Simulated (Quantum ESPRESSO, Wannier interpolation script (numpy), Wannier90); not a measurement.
# MnPt: anomalous Hall and Nernst conductivities from Wannier functions, part 3 of 3

Aim: the intrinsic anomalous Hall and Nernst conductivities of MnPt, and how far they are converged.

Quantum ESPRESSO and Wannier90; PBE, plane waves, spinors with spin–orbit coupling; Wannier interpolation.

So far. Step 2 (SCF on spinors): The run ends ferromagnetic, in the typed pattern.

## Step 9: Berry-phase sums

Level of this step: Wannier interpolation of PBE plane-wave DFT on spinors with spin-orbit coupling, PseudoDojo norm-conserving fully relativistic potentials; rigid bands, intrinsic parts; majority spin along the axis (Wannier interpolation script (numpy)).

Now the model is summed over the zone. Several meshes show the convergence; the finer ones use the symmetry of the state to skip equivalent points.

A script takes Wannier90's subspace and gauge as they are, with no iterations of its own, and reads the exact spin matrices. Pairs of states closer than 0.02 eV are damped in the spin and orbital sums (the key broadening serves the optics alone). Meshes are rounded to multiples of the Wannier mesh, and the results are averaged over the point group, which imposes its zeros and equalities. Vectors are given as (σ_yz, σ_zx, σ_xy). The axis is that of the majority spin, which the programs print as a positive magnetization (up less down electrons); the magnetic moment of electrons points against their spin, so papers that count along it give the other sign.

The input, berry.in:

```
seed = w
model = wannier90
reduce_mesh = true
fermi_energy = 19.53559
temperature = 300
threads = 4
electrons = 17
moments = 3.817 -0.000 -0.000  0.371 0.000 0.000
meshes = 25 25 20  60 60 48  90 90 72
outer_window = 10.04 63.24
frozen_window = 10.04 22.54
broadening = 0.05
plane = -0.5 -0.5 -0.0  1 0 0  0 1 0
plane_points = 61
node_window = 0.2
node_mesh = 14
```

Run with:

```bash
$ python berry.py berry.in
```

The program printed:

```text
Wannier interpolation of Berry-phase quantities

 bands 74, functions 36, k-points 100 (5 5 4), neighbours 6
 states in the outer window: 67 to 73; frozen: 20 to 24
 subspace: Omega_I = 25.0340 A^2 [...]; least singular value of the projections 1.64e-01; [...]; share on the trial orbitals 0.9911
 total spread 43.9510 A^2
   n      centre (A)                     spread (A^2)
   1    0.0000    0.0000    0.0000     1.6844
   2    0.0000    0.0000    0.0000     1.6844
   3    0.0000    0.0000    0.0000     1.7728
   4    0.0000    0.0000    0.0000     1.7728
   5    0.0000    0.0000    0.0000     1.6955
   6    0.0000    0.0000    0.0000     1.6955
[...]
sums are averaged over 8 operations of the point group (4 with time reversal)
 Fermi level of the model for 17 electrons at 300 K: 19.5871 eV (+52 meV from the typed one)
 model ready after 18 s

 anomalous Hall conductivity at the Fermi level (S/cm)
   mesh            T = 0: yz          zx          xy    |  T: yz          zx          xy       seconds   points summed
   25   25   20       -822.1         0.0         0.0  |      -823.5         0.0         0.0       9.0     12500
   60   60   48       -873.5         0.0         0.0  |      -875.6         0.0         0.0      24.8     34300
   90   90   72       -832.0         0.0         0.0  |      -888.3         0.0         0.0      70.2    100000
 mesh 25 25 20: spin Hall z:xy x:yz y:zx      76.0     432.9     -55.5; orbital     -60.4     227.9     800.7; Nernst  -2.407   0.000   0.000
 mesh 60 60 48: spin Hall z:xy x:yz y:zx     111.6     387.6      99.3; orbital     -56.3     199.4     785.3; Nernst  -2.163   0.000   0.000
 mesh 90 90 72: spin Hall z:xy x:yz y:zx      76.8     388.7     115.6; orbital     -47.3     207.6     783.7; Nernst  -2.200   0.000   0.000
 largest part removed by the averaging on the shifted mesh 25 25 20 (noise of model and mesh): ahc 2, shc 27, ohc 9

 at the Fermi level, T = 300 K: states below 17.000, density of states 1.140 /eV a cell
 anomalous Nernst conductivity yz zx xy (A/(m K)):    -2.200     0.000     0.000
 plasma energies xx yy zz (eV):    5.079    5.236    6.606
 spin moment of the model (muB):    4.225    0.000    0.000
 orbital moment about the atoms (muB):   0.0931   0.0000   0.0000
 spin Hall conductivity ((hbar/e) S/cm); rows current, columns field
   x         0.0        0.0        0.0
             0.0        0.0      388.7
             0.0     -669.8        0.0
   y         0.0        0.0    -1166.1
             0.0        0.0        0.0
           115.6        0.0        0.0
   z         0.0       76.8        0.0
          -571.3        0.0        0.0
             0.0        0.0        0.0
 orbital (atom-centred) Hall conductivity ((hbar/e) S/cm); rows current, columns field
   x         0.0        0.0        0.0
             0.0        0.0      207.6
             0.0     -940.7        0.0
   y         0.0        0.0     -391.6
             0.0        0.0        0.0
           783.7        0.0        0.0
   z         0.0      -47.3        0.0
          -266.9        0.0        0.0
             0.0        0.0        0.0
[...]
curvature map on 61 x 61 points: largest |Omega| x y z (A^2)      416.2     5699.9        0.0

 touching points of neighbouring bands within 0.2 eV: 18 found (4 s; the search isn't exhaustive)
    k (fractional)              lower band  E-EF (eV)  Chern number
   0.0000  -0.4926  -0.2665       17      -0.002 line or unresolved
  -0.4846  -0.5000   0.0000       12      -0.172       +1
   0.5000   0.4396   0.3631       16      -0.018 line or unresolved
  -0.5000  -0.4192   0.3696       16      -0.092 line or unresolved
   0.5000  -0.4887   0.3551       16       0.090 line or unresolved
   0.0229   0.0000   0.0000       16      -0.104 line or unresolved
   0.5000   0.4986  -0.2539       14      -0.050 line or unresolved
   0.0000   0.4929   0.2670       17      -0.002 line or unresolved
   0.0000   0.4451   0.0298       17      -0.107 line or unresolved
  -0.5000  -0.4729  -0.3563       16       0.070 line or unresolved
   0.5000   0.4457   0.0873       14      -0.006 line or unresolved
  -0.4334  -0.4618   0.0000       14      -0.018       -1
   0.0000  -0.4923   0.2660       17      -0.002 line or unresolved
  -0.5000   0.4469  -0.0501       14       0.041 line or unresolved
  -0.4745  -0.5000   0.2262       15       0.113       +1
   0.0000  -0.4850   0.4539       18      -0.010 line or unresolved
   0.4012   0.3891   0.0531       16      -0.036       -1
   0.0000   0.4943  -0.2691       17      -0.001 line or unresolved

 done after 132 s
```

The job ended after 2.2 min (4 threads of Intel Xeon Platinum 8488C (Sapphire Rapids), shared host; peak memory 0.45 GiB; 8.1 min of CPU time).

Counting electrons on the dense mesh moves the Fermi energy by +52 meV from the typed one; the mesh and smearing of the self-consistent run and the miss of the model all enter. All sums of the script use the moved value.

The model follows the run's bands within 1.5 eV of the Fermi energy to 18 meV r.m.s. and 118 meV at worst, inside the 50 and 400 meV that were set as limits.

On the meshes from coarse to fine the Hall conductivity along the spin axis at 300 K reads -824, -876 and -888 S/cm. The last step changes it by about 1 %, so at the Fermi energy the sum has settled for this model.

On the meshes from coarse to fine the spin Hall component x:yz at 300 K reads 433, 388 and 389 (hbar/e) S/cm. The last step changes it by under 1 %.

T = 300 K, mesh [90, 90, 72]. Table of anomalous Hall conductivity, yz by shift of the Fermi energy, zero at the neutral filling:

```csv
shift of the Fermi energy (eV),"anomalous Hall conductivity, yz (S/cm)"
-1.50,929
-1.40,422
-1.35,173
-1.25,-330
-1.20,-664
-1.10,-1253
-1.00,-1507
-0.95,-1478
-0.85,-1268
-0.75,-1254
-0.70,-1308
-0.60,-1531
-0.55,-1692
-0.45,-1816
-0.35,-2171
-0.30,-2009
-0.20,-1428
-0.10,-1177
-0.05,-1040
0.00,-888
0.05,-741
0.10,-607
0.20,-349
0.30,-147
0.35,-151
0.45,-160
0.55,-166
0.60,-170
0.70,-234
0.75,-229
0.85,-225
0.95,-301
1.00,-390
1.10,-478
1.20,-466
1.25,-478
1.35,-601
1.40,-652
1.50,-449
```

T = 300 K, mesh [90, 90, 72]. Table of spin Hall conductivity, x:yz by shift of the Fermi energy, zero at the neutral filling:

shift of the Fermi energy (eV), spin Hall conductivity, x:yz ((hbar/e) S/cm) and a bar:
```
    -1.50         10 
    -1.40         72 ##
    -1.30        201 ######
    -1.20        340 ##########
    -1.10        682 #####################
    -1.00        970 ##############################
    -0.90        974 ##############################
    -0.80        978 ##############################
    -0.65        927 ############################
    -0.55        937 #############################
    -0.45        901 ############################
    -0.35        699 #####################
    -0.25        658 ####################
    -0.15        570 #################
    -0.05        460 ##############
     0.00        389 ############
     0.05        328 ##########
     0.15        266 ########
     0.25        223 #######
     0.35        220 #######
     0.45        213 ######
     0.55        195 ######
     0.65        166 #####
     0.80        129 ####
     0.90        174 #####
     1.00        161 #####
     1.10        137 ####
     1.20        213 ######
     1.30        270 ########
     1.40        260 ########
     1.50        259 ########
```

Sign(Ω) log10(1 + |Ω|/Å²), Ω along x of the filled states over k along [1.0, 0.0, 0.0] and k along [0.0, 1.0, 0.0].

Values, 12 rows by 16 columns, each cell a mean:
```
 1.76  1.42  1.29  0.90  0.62  0.34  0.09  0.07  0.07  0.09  0.34  0.62  0.90  1.29  1.42  1.76
 0.19  0.53  0.19  0.13  0.09  0.03 -0.03 -0.01 -0.01 -0.03  0.03  0.09  0.13  0.19  0.53  0.19
-0.22  0.03  0.04  0.03  0.01 -0.01 -0.03 -0.01 -0.01 -0.03 -0.01  0.01  0.03  0.04  0.03 -0.22
-0.17 -0.04 -0.03 -0.03 -0.03 -0.03 -0.03 -0.01 -0.01 -0.03 -0.03 -0.03 -0.03 -0.03 -0.04 -0.17
-0.21 -0.15 -0.15 -0.14 -0.10 -0.04  0.02  0.03  0.03  0.02 -0.04 -0.10 -0.14 -0.15 -0.15 -0.21
-0.18 -0.35 -0.35 -0.27 -0.15 -0.01  0.14  0.24  0.24  0.14 -0.01 -0.15 -0.27 -0.35 -0.35 -0.18
-0.18 -0.35 -0.35 -0.27 -0.15 -0.01  0.14  0.24  0.24  0.14 -0.01 -0.15 -0.27 -0.35 -0.35 -0.18
-0.21 -0.15 -0.15 -0.14 -0.10 -0.04  0.02  0.03  0.03  0.02 -0.04 -0.10 -0.14 -0.15 -0.15 -0.21
-0.17 -0.04 -0.03 -0.03 -0.03 -0.03 -0.03 -0.01 -0.01 -0.03 -0.03 -0.03 -0.03 -0.03 -0.04 -0.17
-0.22  0.03  0.04  0.03  0.01 -0.01 -0.03 -0.01 -0.01 -0.03 -0.01  0.01  0.03  0.04  0.03 -0.22
 0.19  0.53  0.19  0.13  0.09  0.03 -0.03 -0.01 -0.01 -0.03  0.03  0.09  0.13  0.19  0.53  0.19
 1.76  1.42  1.29  0.90  0.62  0.34  0.09  0.07  0.07  0.09  0.34  0.62  0.90  1.29  1.42  1.76
```
Columns: k along [1.0, 0.0, 0.0] from -0.5 to 0.5; rows upwards: k along [0.0, 1.0, 0.0] from -0.5 to 0.5.

Touching points found near the Fermi energy:

```csv
k1,k2,k3,lower band of the model,E - EF (eV),Chern number (0: line or unresolved)
0,-0.4926,-0.2665,17,-0.002,0
-0.4846,-0.5,0,12,-0.172,1
0.5,0.4396,0.3631,16,-0.018,0
-0.5,-0.4192,0.3696,16,-0.092,0
0.5,-0.4887,0.3551,16,0.09,0
0.0229,0,0,16,-0.104,0
0.5,0.4986,-0.2539,14,-0.05,0
0,0.4929,0.267,17,-0.002,0
0,0.4451,0.0298,17,-0.107,0
-0.5,-0.4729,-0.3563,16,0.07,0
0.5,0.4457,0.0873,14,-0.006,0
-0.4334,-0.4618,0,14,-0.018,-1
0,-0.4923,0.266,17,-0.002,0
-0.5,0.4469,-0.0501,14,0.041,0
-0.4745,-0.5,0.2262,15,0.113,1
0,-0.485,0.4539,18,-0.01,0
0.4012,0.3891,0.0531,16,-0.036,-1
0,0.4943,-0.2691,17,-0.001,0
```

Lorentzian half width 0.05 eV; sound only where both levels lie in the frozen window. Interband conductivity against photon energy:

```csv
photon energy (eV),Re xx (S/cm),Re yy (S/cm),Re zz (S/cm),Re yz (S/cm),Im yz (S/cm)
0.0000,1214,1301,1849,-847,0
0.2500,2374,2011,3163,-743,-272
0.5000,2361,2151,1894,-708,-335
0.7500,2517,2638,2072,-526,-523
1.0000,3210,3549,2602,-305,-543
1.2500,4942,4968,2892,-207,-405
1.5000,6170,5489,3284,-285,-479
1.7500,6127,6045,3548,-65,-574
2.0000,5871,5935,3604,125,-571
2.2500,5810,5873,3850,277,-432
2.5000,6337,6404,4132,307,-165
2.7500,6437,6387,4205,226,-63
3.0000,6183,6369,4773,187,-49
3.2500,6033,6190,5632,185,31
3.5000,6231,6149,6513,175,168
3.7500,6498,6561,6806,7,249
4.0000,6153,6115,6953,-192,259
4.2500,5469,5489,6910,-302,221
4.5000,5186,5183,6541,-481,82
4.7500,4983,4830,6223,-521,-192
5.0000,4860,4724,6187,-420,-403
5.2500,4500,4526,5724,-202,-457
5.5000,4135,4349,4847,-83,-394
5.7500,4331,4256,4529,-90,-404
6.0000,4612,4742,4421,-9,-449
```

## Step 10: Spin Hall conductivity by postw90

postw90 gives one component by its own formula, as a check of size and sign.

The input, w.win:

```
(the same file with)
berry = true
berry_task = shc
shc_method = qiao
berry_kmesh = 20 20 16
shc_alpha = 1
shc_beta = 2
shc_gamma = 3
kubo_adpt_smr = false
kubo_smr_fixed_en_width = 0.05
fermi_energy_min = 18.5356
fermi_energy_max = 20.5356
fermi_energy_step = 0.1
```

Run with:

```bash
$ OMP_NUM_THREADS=1 mpirun -n 4 postw90.x w > shc.out
```

The program printed:

```text
[excerpt: banners, tables of k-points and intermediate centres left out]
                                    SYSTEM
                                    ------
                              Lattice Vectors (Ang)
                    a_1     2.830000   0.000000   0.000000
                    a_2     0.000000   2.830000   0.000000
                    a_3     0.000000   0.000000   3.660000
                   Unit Cell Volume:      29.31257  (Ang^3)
                        Reciprocal-Space Vectors (Ang^-1)
                    b_1     2.220207   0.000000   0.000000
                    b_2     0.000000   2.220207   0.000000
                    b_3     0.000000   0.000000   1.716717
 *----------------------------------------------------------------------------*
 |   Site       Fractional Coordinate          Cartesian Coordinate (Ang)     |
 +----------------------------------------------------------------------------+
 | mn   1   0.00000   0.00000   0.00000   |    0.00000   0.00000   0.00000    |
 | pt   1   0.50000   0.50000   0.50000   |    1.41500   1.41500   1.83000    |
 *----------------------------------------------------------------------------*
 *-------------------------------- POSTW90 -----------------------------------*
 |  Number of Wannier Functions               :                36             |
 |  Number of electrons per state             :                 1             |
 |  Scissor shift applied to conduction bands :             0.000             |
 |  Number of valence bands                   :       not defined             |
 |  Fermi energy     :      21 steps from   18.536 to   20.536 eV             |
 |  Output verbosity (1=low, 5=high)          :                 1             |
 |  Timing Level (1=low, 5=high)              :                 1             |
[... cut ...]
 +----------------------------------------------------------------------------+
 | Completeness relation is fully satisfied [Eq. (B1), PRB 56, 12847 (1997)]  |
 +----------------------------------------------------------------------------+
 |                  b_k Vectors (Ang^-1) and Weights (Ang^2)                  |
 |                  ----------------------------------------                  |
 |            No.         b_k(x)      b_k(y)      b_k(z)        w_b           |
 |            ---        --------------------------------     --------        |
 +----------------------------------------------------------------------------+
 |                           b_k Directions (Ang^-1)                          |
 |                           -----------------------                          |
 |            No.           x           y           z                         |
 |            ---        --------------------------------                     |
 +----------------------------------------------------------------------------+
 Reading restart information from file w.chk :
 written on   at 21:45:41 ... done
 Reading overlaps from w.mmn in get_AA_R
 Reading spin matrices from w.spn in get_SS_R : Created
 Reading spin matrices from w.spn in get_SHC_R : Created
 Reading overlaps from w.mmn in get_SHC_R
 Properties calculated in module  b e r r y
   * Spin Hall Conductivity
     Qiao's SHC (Phys.Rev.B 98.214402)
     Fermi energy scan
 Calculation started
   k-points       wall      diff
 Interpolation grid: 20 20 16
 Using fixed smearing
       fixed smearing width    0.050 eV
 Output data files related to Spin Hall conductivity:
   * w-shc-fermiscan.dat
 All done: postw90 exiting
```

The component asked for, z:xy, has its spin off the axis of the moments.

T = 0 K, mesh [20, 20, 16]. Table of spin Hall conductivity, z:xy by shift of the Fermi energy, zero at the Fermi energy typed for the model:

```csv
shift of the Fermi energy (eV),"spin Hall conductivity, z:xy ((hbar/e) S/cm)"
-1.000,1210
-0.900,1693
-0.800,1187
-0.700,820
-0.600,753
-0.500,608
-0.400,417
-0.300,514
-0.200,446
-0.100,176
0.000,55.2
0.100,-77.1
0.200,-70.4
0.300,-45
0.400,47.7
0.500,-22.3
0.600,6.1
0.700,248
0.800,208
0.900,160
1.000,379
```

The scan is centred on the Fermi energy typed for the model. At zero temperature and on this coarse mesh it is a rough check: at zero shift it gives 55.2, and the dense sum at 300 K gave 76.8 for this component, at a Fermi energy moved by +52 meV. The two also damp close pairs of states differently (0.05 and 0.02 eV), which matters where spin–orbit splittings are that small.

## Step 11: A check by hand

The volume an atom is 14.66 Å³, and its cube root, d = 2.45 Å, serves as a length scale. One conductance quantum over that length gives (e²/h)/d = 3.874×10⁻⁵ S / 2.45×10⁻⁸ cm = 1581 S/cm. The computed -888 S/cm is -0.56 of that. For a sample with a resistivity of 50 μΩ cm (σ = 2×10⁴ S/cm, a value assumed for the example) the Hall angle would be -888/20000 = -4.4 %.

## Step 12: Outcome

```yaml
state: ferromagnetic
anomalous_hall_conductivity_at_300_k_yz_zx_xy: -888, 0, 0 S/cm
anomalous_nernst_conductivity_at_300_k: -2.2, 0, 0 A/(m K), in doubt
spin_hall_conductivity_x_yz_spin_current_field_at_300_k: 389 (hbar/e) S/cm
wannier_functions: 36, miss along the path 18 meV r.m.s. near the Fermi energy
```

**Reading.** At 300 K the intrinsic Hall conductivity along the spin axis is -888 S/cm. The spin Hall conductivity x:yz is 389 (hbar/e) S/cm. Within ±1.0 eV this spin Hall component is largest in size, about 986, with the Fermi energy shifted by -0.95 eV; away from zero shift the mesh wasn't checked. In doubt: the Nernst value (not checked against a second model). A shift of the Fermi energy by ±0.1 eV moves the largest component between -1177 and -607 S/cm, so doping, disorder or another functional can change it much. The curvature is concentrated in small spots (up to 416 Å² on the map), which is why the sums need dense meshes. The search found 4 touching points with a Chern number within 0.2 eV of the Fermi energy; their charges sum to +0. In the results only the spin Hall component with the spin along the moments is given; where spin–orbit splittings are small, it also hangs on the damping of close pairs (0.02 eV here). Only the intrinsic part is computed; wherever there are carriers, scattering adds side-jump and skew parts of either sign. The typed magnetic state was kept; it was not shown to be the lowest, and a real sample may order otherwise.

[Logs and program files are shortened in this print: banners, set-up blocks, solver, clock and traceback lines can be left out without a mark of their own.]

[Logs are printed without paths, hosts, clocks, repeated set-up lines and the standing remarks that a program may print on its own settings, such as how far it seeks lower states.]

[Hosts, paths, dates, database ids (printed as entryN), source tags and the programs' standing remarks are cut or masked in the printed files.]

[Where a cell is said to come from a database of computed structures, the database is the Materials Project.]

[Lattice constants of own cells that a recipe calls measured were typed without a cited source.]

[This study's Quantum ESPRESSO runs used version 7.5.]
